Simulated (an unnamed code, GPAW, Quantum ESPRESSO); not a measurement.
# The valence band of W2C as photoemission sees it, part 3 of 8

Aim: the valence spectrum of W2C from He I to hard X-rays, and which orbitals make each feature.

unnamed code, Quantum ESPRESSO 7.5 and GPAW 26.7.0; DFT, PBE, plane-wave PAW, default files, scalar-relativistic (the session's first sound run).

So far. Step 2 (Self-consistent run, DOS and bands): At the Fermi level the DOS is 1.42 states/eV a cell, and on the broadened curves W 5d holds 89 % of the total there. Step 3 (With spin–orbit coupling): Of the bands kept, 6 cross the Fermi level on this path (spinor bands, one electron each).

### Step 5. The same cell in Quantum ESPRESSO

This step: DFT, PBE, plane waves, ultrasoft GBRV pseudopotentials, scalar-relativistic (Quantum ESPRESSO 7.5).

The main run's cell is run in Quantum ESPRESSO, with other potentials, to see which digits hang on the program.

scf.in reads:

```
&control
  calculation = 'scf'
  prefix = 'pes'
  outdir = './tmp'
  pseudo_dir = './pp'
  tprnfor = .true.
  tstress = .true.
/
&system
  ibrav = 0
  nat = 3
  ntyp = 2
  ecutwfc = 40.0
  ecutrho = 200.0
  occupations = 'smearing'
  nbnd = 26
  smearing = 'fd'
  degauss = 0.00367
/
&electrons
  conv_thr = 3e-09
  mixing_beta = 0.5
  electron_maxstep = 120
/
ATOMIC_SPECIES
W 183.8400 w_pbe_v1.2.uspp.F.UPF
C 12.0110 c_pbe_v1.2.uspp.F.UPF
CELL_PARAMETERS angstrom
 3.070045642 0.000000000 0.000000000
 -1.535022821 2.658737517 0.000000000
 0.000000000 0.000000000 4.678428000
ATOMIC_POSITIONS crystal
W 0.666666667 0.333333333 0.253669000
W 0.333333333 0.666666667 0.746331000
C 0.000000000 0.000000000 0.000000000
K_POINTS automatic
12 12 8 0 0 0
```

Started as:

```console
OMP_NUM_THREADS=1 mpirun -n 2 pw.x -nk 2 -in scf.in > scf.out
```

Log:

```text
Program PWSCF v.7.5 starts

     This program is part of the open-source Quantum ESPRESSO suite
     for quantum simulation of materials; please cite
         "P. Giannozzi et al., J. Phys.:Condens. Matter 21 395502 (2009);
         "P. Giannozzi et al., J. Phys.:Condens. Matter 29 465901 (2017);
         "P. Giannozzi et al., J. Chem. Phys. 152 154105 (2020);
          URL
     in publications or presentations arising from this work. More details at

     Parallel version (MPI & OpenMP), running on       2 processor cores
     Number of MPI processes:                 2
     Threads/MPI process:                     1

     MPI processes distributed on     1 nodes
     46688 MiB available memory on the printing compute node when the environment starts

     Current dimensions of program PWSCF are:
     Max number of different atomic species (ntypx) = 10
     Max number of k-points (npk) =  40000
     Max angular momentum in pseudopotentials (lmaxx) =  4
     Message from routine setup:
     using ibrav=0 with symmetry is DISCOURAGED, use correct ibrav instead

     K-points division:     npool     =       2
     Subspace diagonalization in iterative solution of the eigenvalue problem:
     a serial algorithm will be used

     G-vector sticks info
     --------------------
     sticks:   dense  smooth     PW     G-vecs:    dense   smooth      PW
     Sum         463     367    121                12261     8825    1569

     Using Slab Decomposition

     bravais-lattice index     =            0
     lattice parameter (alat)  =       5.8015  a.u.
     unit-cell volume          =     257.7014 (a.u.)^3
     number of atoms/cell      =            3
     number of atomic types    =            2
     number of electrons       =        32.00
     number of Kohn-Sham states=           26
     kinetic-energy cutoff     =      40.0000  Ry
     charge density cutoff     =     200.0000  Ry
     scf convergence threshold =      3.0E-09
     mixing beta               =       0.5000
     number of iterations used =            8  plain     mixing
     Exchange-correlation= SLA  PW   PBE  PBE
                           (   1   4   3   4   0   0   0)

     celldm(1)=   5.801545  celldm(2)=   0.000000  celldm(3)=   0.000000
     celldm(4)=   0.000000  celldm(5)=   0.000000  celldm(6)=   0.000000

     crystal axes: (cart. coord. in units of alat)
               a(1) = (   1.000000   0.000000   0.000000 )
               a(2) = (  -0.500000   0.866025   0.000000 )
               a(3) = (   0.000000   0.000000   1.523895 )

     reciprocal axes: (cart. coord. in units 2 pi/alat)
               b(1) = (  1.000000  0.577350 -0.000000 )
               b(2) = (  0.000000  1.154701  0.000000 )
               b(3) = (  0.000000 -0.000000  0.656213 )

     PseudoPot. # 1 for W  read from file:
     ./pp/w_pbe_v1.2.uspp.F.UPF
     Pseudo is Ultrasoft + core correction, Zval = 14.0
     Generated by new atomic code, or converted to UPF format
     Using radial grid of  923 points,  8 beta functions with:
                l(1) =   0
                l(2) =   0
                l(3) =   0
                l(4) =   1
                l(5) =   1
                l(6) =   2
                l(7) =   2
                l(8) =   3
     Q(r) pseudized with  6 coefficients,  rinner =    1.350   1.350   1.350
                                                       1.350   1.350   1.350
                                                       1.350

     PseudoPot. # 2 for C  read from file:
     ./pp/c_pbe_v1.2.uspp.F.UPF
     Pseudo is Ultrasoft + core correction, Zval =  4.0
     Generated by new atomic code, or converted to UPF format
     Using radial grid of  721 points,  4 beta functions with:
                l(1) =   0
                l(2) =   0
                l(3) =   1
                l(4) =   1
     Q(r) pseudized with  8 coefficients,  rinner =    1.100   1.100   1.100

     atomic species   valence    mass     pseudopotential
     W                14.00   183.84000     W ( 1.00)
     C                 4.00    12.01100     C ( 1.00)

     12 Sym. Ops., with inversion, found

   Cartesian axes

     site n.     atom                  positions (alat units)
         1        W      tau(   1) = (   0.5000000   0.2886751   0.3865650  )
         2        W      tau(   2) = (  -0.0000000   0.5773503   1.1373303  )
         3        C      tau(   3) = (   0.0000000   0.0000000   0.0000000  )

     number of k points=   131  Fermi-Dirac smearing, width (Ry)=  0.0037

     Number of k-points >= 100: set verbosity='high' to print them.

     Dense  grid:    12261 G-vectors     FFT dimensions: (  27,  27,  40)

     Smooth grid:     8825 G-vectors     FFT dimensions: (  24,  24,  36)

     Initial potential from superposition of free atoms

     starting charge      31.7993, renormalised to      32.0000

     negative rho (up, down):  1.282E-01 0.000E+00
     Starting wfcs are   30 randomized atomic wfcs

     Self-consistent Calculation

     iteration #  1     ecut=    40.00 Ry     beta= 0.50
     Davidson diagonalization with overlap
     ethr =  1.00E-02,  avg # of iterations =  3.4

     negative rho (up, down):  1.300E-01 0.000E+00

     total energy              =    -329.52930275 Ry
     estimated scf accuracy    <       0.59588365 Ry

     iteration #  2     ecut=    40.00 Ry     beta= 0.50
     Davidson diagonalization with overlap
     ethr =  1.86E-03,  avg # of iterations =  2.1

     negative rho (up, down):  1.320E-01 0.000E+00

     total energy              =    -329.66828833 Ry
     estimated scf accuracy    <       0.43043426 Ry

     iteration #  3     ecut=    40.00 Ry     beta= 0.50
     Davidson diagonalization with overlap
     ethr =  1.35E-03,  avg # of iterations =  2.0

     negative rho (up, down):  1.334E-01 0.000E+00

     total energy              =    -329.75245053 Ry
     estimated scf accuracy    <       0.00969666 Ry

     iteration #  4     ecut=    40.00 Ry     beta= 0.50
     Davidson diagonalization with overlap
     ethr =  3.03E-05,  avg # of iterations =  3.4

     negative rho (up, down):  1.349E-01 0.000E+00

     total energy              =    -329.75399721 Ry
     estimated scf accuracy    <       0.00081359 Ry

     iteration #  5     ecut=    40.00 Ry     beta= 0.50
     Davidson diagonalization with overlap
     ethr =  2.54E-06,  avg # of iterations =  3.1

     negative rho (up, down):  1.350E-01 0.000E+00

     total energy              =    -329.75403499 Ry
     estimated scf accuracy    <       0.00003189 Ry

     iteration #  6     ecut=    40.00 Ry     beta= 0.50
     Davidson diagonalization with overlap
     ethr =  9.97E-08,  avg # of iterations =  2.1

     negative rho (up, down):  1.351E-01 0.000E+00

     total energy              =    -329.75404336 Ry
     estimated scf accuracy    <       0.00000435 Ry

     iteration #  7     ecut=    40.00 Ry     beta= 0.50
     Davidson diagonalization with overlap
     ethr =  1.36E-08,  avg # of iterations =  2.0

     negative rho (up, down):  1.350E-01 0.000E+00

     total energy              =    -329.75404433 Ry
     estimated scf accuracy    <       0.00000008 Ry

     iteration #  8     ecut=    40.00 Ry     beta= 0.50
     Davidson diagonalization with overlap
     ethr =  2.52E-10,  avg # of iterations =  4.0

     negative rho (up, down):  1.350E-01 0.000E+00

     total energy              =    -329.75404437 Ry
     estimated scf accuracy    <          7.0E-09 Ry

     iteration #  9     ecut=    40.00 Ry     beta= 0.50
     Davidson diagonalization with overlap
     ethr =  2.19E-11,  avg # of iterations =  2.0

     negative rho (up, down):  1.350E-01 0.000E+00

     End of self-consistent calculation

     Number of k-points >= 100: set verbosity='high' to print the bands.

     the Fermi energy is    21.4206 ev

!    total energy              =    -329.75404437 Ry
     estimated scf accuracy    <          1.0E-09 Ry
     smearing contrib. (-TS)   =      -0.00094727 Ry
     internal energy E=F+TS    =    -329.75309710 Ry

     The total energy is F=E-TS. E is the sum of the following terms:
     one-electron contribution =     -32.37645528 Ry
     hartree contribution      =      35.20209696 Ry
     xc contribution           =     -86.14779428 Ry
     ewald contribution        =    -246.43094450 Ry

     convergence has been achieved in   9 iterations

     negative rho (up, down):  1.350E-01 0.000E+00

     Forces acting on atoms (cartesian axes, Ry/au):

     atom    1 type  1   force =    -0.00000000   -0.00000000   -0.00040319
     atom    2 type  1   force =    -0.00000000   -0.00000000    0.00040319
     atom    3 type  2   force =     0.00000000   -0.00000000    0.00000000

     Total force =     0.000570     Total SCF correction =     0.000271
     SCF correction compared to forces is large: reduce conv_thr to get better values

     Computing stress (Cartesian axis) and pressure

     negative rho (up, down):  1.350E-01 0.000E+00
          total   stress  (Ry/bohr**3)                   (kbar)     P=      -44.13
  -0.00030422  -0.00000000   0.00000000          -44.75       -0.00        0.00
   0.00000000  -0.00030422   0.00000000            0.00      -44.75        0.00
   0.00000000   0.00000000  -0.00029145            0.00        0.00      -42.87

     XML data file, charge density, pseudopotentials, collected wavefunctions

     Called by init_run:

     Called by electrons:

     Called by c_bands:

     Called by *egterg:

     Called by h_psi:

     General routines

     Parallel routines

=------------------------------------------------------------------------------=
   JOB DONE.
=------------------------------------------------------------------------------=
```

This step gave:

* free energy: -4486.5323 eV
* Fermi energy: 21.42 eV
* pressure: -4.413 GPa

The run ends at a pressure of -4.41 GPa, with forces up to 0.010 eV/Å.

[end of part 3 of 8]

[Logs are printed without paths, hosts, clocks, repeated set-up lines and the standing remarks that a program may print on its own settings, such as how far it seeks lower states.]

[Hosts, paths, dates, database ids (printed as entryN), source tags and the programs' standing remarks are cut or masked in the printed files.]

[Maps of the electrostatic potential energy from the unnamed code leave out the sawtooth potential of an applied field or a dipole correction, so their vacuum need not be flat; work functions include it.]

[Peak lists hold at most the 14 tallest peaks of each spectrum; further lines can be left out.]
